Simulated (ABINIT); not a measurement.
# Quasiparticle gap of Li3OBr (Pm-3m) in ABINIT

Wanted: ground state, empty states, screening and self-energy for Li3OBr (Pm-3m).

Main program and level: ABINIT 10.8.3; LDA and many-body steps on it, plane waves.

## 1. Set-up

The structure is cubic, space group Pm-3m (No. 221). Conventional cell: a = 3.949 Å, b = 3.949 Å, c = 3.949 Å, α = 90.00°, β = 90.00°, γ = 90.00°. Nearest to Li lie 2 O at 1.97 Å and 8 Li at 2.79 Å and 4 Br at 2.79 Å. Nearest to Br lie 12 Li at 2.79 Å. Nearest to O lie 6 Li at 1.97 Å. Farther neighbours and most contacts between anions are not listed.

The cell and positions are those that the Materials Project relaxed with its own functionals (PBE, PBE+U or r2SCAN), kept fixed.

## 2. Ground state

This step: ABINIT 10.8.3; DFT, LDA, plane waves, norm-conserving pseudopotentials.

The ground-state density comes first.

run.abi

```
acell 3*1.0 Angstrom
rprim 
  3.948643000000 0.000000000000 0.000000000000
  0.000000000000 3.948643000000 0.000000000000
  0.000000000000 0.000000000000 3.948643000000
ntypat 3
znucl 3 35 8
natom 5
typat 1 1 1 2 3
xred 
  0.500000000000 0.000000000000 0.000000000000
  0.000000000000 0.000000000000 0.500000000000
  0.000000000000 0.500000000000 0.000000000000
  0.500000000000 0.500000000000 0.500000000000
  0.000000000000 0.000000000000 0.000000000000
pp_dirpath "pseudos"
pseudos "Li.upf, Br.upf, O.upf"
ecut 36
ngkpt 6 6 6
nshiftk 1
shiftk 0 0 0
kptopt 1
chksymbreak 0
nband 17
occopt 1
tolvrs 1e-10
nstep 60
prtwf 0
optforces 0
optstress 0
indata_prefix "in"
outdata_prefix "out"
tmpdata_prefix "tmp"
```

The run is started by

```console
$ OMP_NUM_THREADS=1 mpirun -n 4 abinit run.abi > log
```

Numbers of over 12 decimals in the logs are rounded to 6 here.

Output:

```text
.Version 10.8.3 of ABINIT. v10.8.2 released Aug 2026.

 Symmetries : space group Pm -3 m (#221); Bravais cP (primitive cubic)
================================================================================
 Values of the parameters that define the memory need of the present run
     intxc =       0    ionmov =       0      iscf =       7    lmnmax =       6
     lnmax =       6     mgfft =      45  mpssoang =       3    mqgrid =    3001
     natom =       5  nloc_mem =       1    nspden =       1   nspinor =       1
    nsppol =       1      nsym =      48    n1xccc =    2501    ntypat =       3
    occopt =       1   xclevel =       1
-    mband =          17        mffmem =           1         mkmem =           5
       mpw =        4314          nfft =       91125          nkpt =          20
================================================================================
  Rough estimation (10% accuracy) of disk space for files :
================================================================================

--------------------------------------------------------------------------------
------------- Echo of variables that govern the present computation ------------
--------------------------------------------------------------------------------
 -outvars: echo values of preprocessed input variables --------
            acell      1.8897261259E+00  1.8897261259E+00  1.8897261259E+00 Bohr

      chksymbreak           0
             ecut      3.60000000E+01 Hartree
-          fftalg         312

              ixc       -1012
              kpt      0.00000000E+00  0.00000000E+00  0.00000000E+00
                       1.66666667E-01  0.00000000E+00  0.00000000E+00
                       3.33333333E-01  0.00000000E+00  0.00000000E+00
                       5.00000000E-01  0.00000000E+00  0.00000000E+00
                       1.66666667E-01  1.66666667E-01  0.00000000E+00
                       3.33333333E-01  1.66666667E-01  0.00000000E+00
                       5.00000000E-01  1.66666667E-01  0.00000000E+00
                       3.33333333E-01  3.33333333E-01  0.00000000E+00
                       5.00000000E-01  3.33333333E-01  0.00000000E+00
   [... 9 further rows ...]
                       5.00000000E-01  5.00000000E-01  3.33333333E-01
                       5.00000000E-01  5.00000000E-01  5.00000000E-01
         kptrlatt        6    0    0      0    6    0      0    0    6
          kptrlen      4.47711230E+01
P           mkmem           5
            natom           5
            nband          17
            ngfft          45      45      45
             nkpt          20
            nstep          60
             nsym          48
           ntypat           3
              occ      2.000000  2.000000  2.000000  2.000000  2.000000  2.000000
                       2.000000  2.000000  2.000000  2.000000  2.000000  0.000000
                       0.000000  0.000000  0.000000  0.000000  0.000000
        optforces           0
        optstress           0
            prtwf           0
            rprim      3.9486430000E+00  0.0000000000E+00  0.0000000000E+00
[...]
spgroup         221

           tolvrs      1.00000000E-10

             xred      5.0000000000E-01  0.0000000000E+00  0.0000000000E+00
[...]
znucl        3.00000   35.00000    8.00000

================================================================================

 chkinp: Checking input parameters for consistency.

================================================================================
== DATASET  1 ==================================================================
-   mpi_nproc: 4, omp_nthreads: 1 (-1 if OMP is not activated)

--- !DatasetInfo
iteration_state: {dtset: 1, }
dimensions: {natom: 5, nkpt: 20, mband: 17, nsppol: 1, nspinor: 1, nspden: 1, mpw: 4314, }
cutoff_energies: {ecut:  36.0, pawecutdg:  -1.0, }
electrons: {nelect:   2.20000000E+01, charge:   0.00000000E+00, occopt:   1.00000000E+00, tsmear:   1.00000000E-02, }

 Real(R)+Recip(G) space primitive vectors, cartesian coordinates (Bohr,Bohr^-1):
 R(1)=  7.4618538  0.0000000  0.0000000  G(1)=  0.1340150  0.0000000  0.0000000
 R(2)=  0.0000000  7.4618538  0.0000000  G(2)=  0.0000000  0.1340150  0.0000000
 R(3)=  0.0000000  0.0000000  7.4618538  G(3)=  0.0000000  0.0000000  0.1340150
 Unit cell volume ucvol=  4.1547052E+02 bohr^3
 Angles (23,13,12)=  9.00000000E+01  9.00000000E+01  9.00000000E+01 degrees

 getcut: wavevector=  0.0000  0.0000  0.0000  ngfft=  45  45  45
         ecut(hartree)=     36.000   => boxcut(ratio)=   2.18318

--- Pseudopotential description ------------------------------------------------
- Li Generated using ONCVPSP code by D. R. Hamann
-  3.00000   3.00000  180309                  znucl, zion, pspdat
12 -1012 1 -1 1944                            pspcod,pspxc,lmax,lloc,mmax
     nproj     2     2     0
  pspatm : epsatm=    2.61415252
         --- l  ekb(1:nproj) -->
[...]
pspatm: atomic psp has been read  and splines computed

- Br Generated using ONCVPSP code by D. R. Hamann
- 35.00000   7.00000  180309                  znucl, zion, pspdat
12 -1012 2 -1 1084                            pspcod,pspxc,lmax,lloc,mmax
     nproj     2     2     2
  pspatm : epsatm=   10.24179696
         --- l  ekb(1:nproj) -->
[...]
pspatm: atomic psp has been read  and splines computed

- O Generated using ONCVPSP code by D. R. Hamann
-  8.00000   6.00000  201201                  znucl, zion, pspdat
12 -1012 2 -1 926                             pspcod,pspxc,lmax,lloc,mmax
     nproj     2     2     1
  pspatm : epsatm=    6.27558587
         --- l  ekb(1:nproj) -->
[...]
2   -1.033686
 pspatm: atomic psp has been read  and splines computed

   5.35916489E+02                                ecore*ucvol(ha*bohr**3)
--------------------------------------------------------------------------------

_setup2: Arith. and geom. avg. npw (full set) are    4287.375    4287.348

================================================================================

--- !BeginCycle
iteration_state: {dtset: 1, }
solver: {iscf: 7, nstep: 60, nline: 4, wfoptalg: 0, }
tolerances: {tolvrs: 1.00E-10, }

     iter   Etot(hartree)      deltaE(h)  residm     vres2
 ETOT  1  -53.557090427252    -5.356E+01 4.860E-02 1.993E+03
 ETOT  2  -53.314394639113     2.427E-01 6.711E-02 2.213E+03
 ETOT  3  -53.844843766649    -5.304E-01 1.274E-02 2.325E+02
 ETOT  4  -53.884301625635    -3.946E-02 7.927E-03 6.787E+00
 ETOT  5  -53.885492227501    -1.191E-03 7.114E-04 2.228E+00
 ETOT  6  -53.885915415870    -4.232E-04 3.572E-04 1.183E-01
 ETOT  7  -53.885934596440    -1.918E-05 2.416E-03 3.550E-03
 ETOT  8  -53.885935078309    -4.819E-07 4.698E-04 1.374E-05
 ETOT  9  -53.885935079221    -9.121E-10 1.700E-03 6.884E-08
 ETOT 10  -53.885935079230    -8.470E-12 1.205E-04 7.842E-11

 At SCF step   10       vres2   =  7.84E-11 < tolvrs=  1.00E-10 =>converged.

--- !ResultsGS
iteration_state: {dtset: 1, }
comment   : Summary of ground state results
lattice_vectors:
- [  7.4618538,   0.0000000,   0.0000000, ]
- [  0.0000000,   7.4618538,   0.0000000, ]
- [  0.0000000,   0.0000000,   7.4618538, ]
lattice_lengths: [   7.46185,    7.46185,    7.46185, ]
lattice_angles: [ 90.000,  90.000,  90.000, ] # degrees, (23, 13, 12)
lattice_volume:   4.1547052E+02
convergence: {deltae: -8.470E-12, res2:  7.842E-11, residm:  1.205E-04, diffor:  0.000E+00, }
etotal    :  -5.38859351E+01
entropy   :   0.00000000E+00
fermie    :   6.90579911E-02
cartesian_stress_tensor: null
pressure_GPa: null
xred      :
- [  5.0000E-01,   0.0000E+00,   0.0000E+00, Li]
- [  0.0000E+00,   0.0000E+00,   5.0000E-01, Li]
- [  0.0000E+00,   5.0000E-01,   0.0000E+00, Li]
- [  5.0000E-01,   5.0000E-01,   5.0000E-01, Br]
- [  0.0000E+00,   0.0000E+00,   0.0000E+00,  O]
cartesian_forces: null
force_length_stats: {min: null, max: null, mean: null, }

 Integrated electronic density in atomic spheres:
 ------------------------------------------------
 Atom  Sphere_radius  Integrated_density
[...]
================================================================================

 ----iterations are completed or convergence reached----

 Mean square residual over all n,k,spin=   96.331E-08; max=  12.049E-05
 reduced coordinates (array xred) for    5 atoms
       0.500000000000      0.000000000000      0.000000000000
       0.000000000000      0.000000000000      0.500000000000
       0.000000000000      0.500000000000      0.000000000000
       0.500000000000      0.500000000000      0.500000000000
       0.000000000000      0.000000000000      0.000000000000
 rms dE/dt=  0.0000E+00; max dE/dt=  0.0000E+00; dE/dt below (all hartree)
    1       0.000000000000      0.000000000000      0.000000000000
    2       0.000000000000      0.000000000000      0.000000000000
    3       0.000000000000      0.000000000000      0.000000000000
    4       0.000000000000      0.000000000000      0.000000000000
    5       0.000000000000      0.000000000000      0.000000000000

 cartesian coordinates (angstrom) at end:
    1      1.974322     0.000000     0.000000
    2      0.000000     0.000000     1.974322
    3      0.000000     1.974322     0.000000
    4      1.974322     1.974322     1.974322
    5      0.000000     0.000000     0.000000
 length scales=  1.889726125908  1.889726125908  1.889726125908 bohr
              =  1.000000000000  1.000000000000  1.000000000000 angstroms
 prteigrs : about to open file out_EIG
 Fermi (or HOMO) energy (hartree) =   0.06906   Average Vxc (hartree)=  -0.35888
 Eigenvalues (hartree) for nkpt=  20  k points:
 kpt#   1, nband= 17, wtk=  0.00463, kpt=  0.0000  0.0000  0.0000 (reduced coord)
  -1.49886   -1.49642   -1.49642   -0.48496   -0.44944   -0.03981   -0.03981   -0.03981
   0.05381    0.05381    0.05381    0.23300    0.29443    0.29443    0.48905    0.48933
   0.48956
 prteigrs : prtvol=0 or 1, do not print more k-points.

--- !EnergyTerms
iteration_state     : {dtset: 1, }
comment             : Components of total free energy in Hartree
kinetic             :  3.09836151574236E+01
hartree             :  1.13381706022811E+01
xc                  : -1.42078290322108E+01
Ewald energy        : -3.35274929389317E+01
psp_core            :  1.28990256255483E+00
local_psp           : -3.59312771478407E+01
non_local_psp       : -1.38310242825061E+01
total_energy        : -5.38859350792299E+01
total_energy_eV     : -1.46631099266678E+03
band_energy         : -1.08712711815000E+01

== END DATASET(S) ==============================================================
================================================================================

 -outvars: echo values of variables after computation  --------
           etotal     -5.3885935079E+01
            nband          17
             nkpt          20
          spgroup         221
 [... the other variables as echoed above ...]

 Calculation completed.
```

Elapsed: 14 s, on 4 MPI ranks of Arm Neoverse V2, shared host; peak memory 0.34 GiB.

Numbers from this step:

- total energy: -1466.3110 eV
- gap: 4.253 eV
- k of the valence top: 0.5, 0.5, 0
- k of the conduction bottom: 0.5, 0.5, 0
- least direct gap: 4.253 eV

The gap is direct, at (0.500, 0.500, 0.000).

(Continued in part 2 of 3.)

[Paths, hosts, dates, memory and timing lines, banners, echoed tables and standing remarks are left out of the program output.]

[Logs are printed without paths, hosts, clocks, repeated set-up lines and the standing remarks that a program may print on its own settings, such as how far it seeks lower states.]

[Runs of the session that timed out or met a known fault of the program may be left out.]

[Hosts, paths, dates, database ids (printed as entryN), source tags and the programs' standing remarks are cut or masked in the printed files.]

[G0W0 gaps are taken among the corrected bands and points alone; a level outside them can change the order at an edge.]

[Where the unnamed code stands beside ABINIT at settings called matched, ABINIT's density can come from a denser mesh and the files from another edition; pairs whose starting gaps differed by over 0.03 eV were left out, so agreement reads better than it is.]
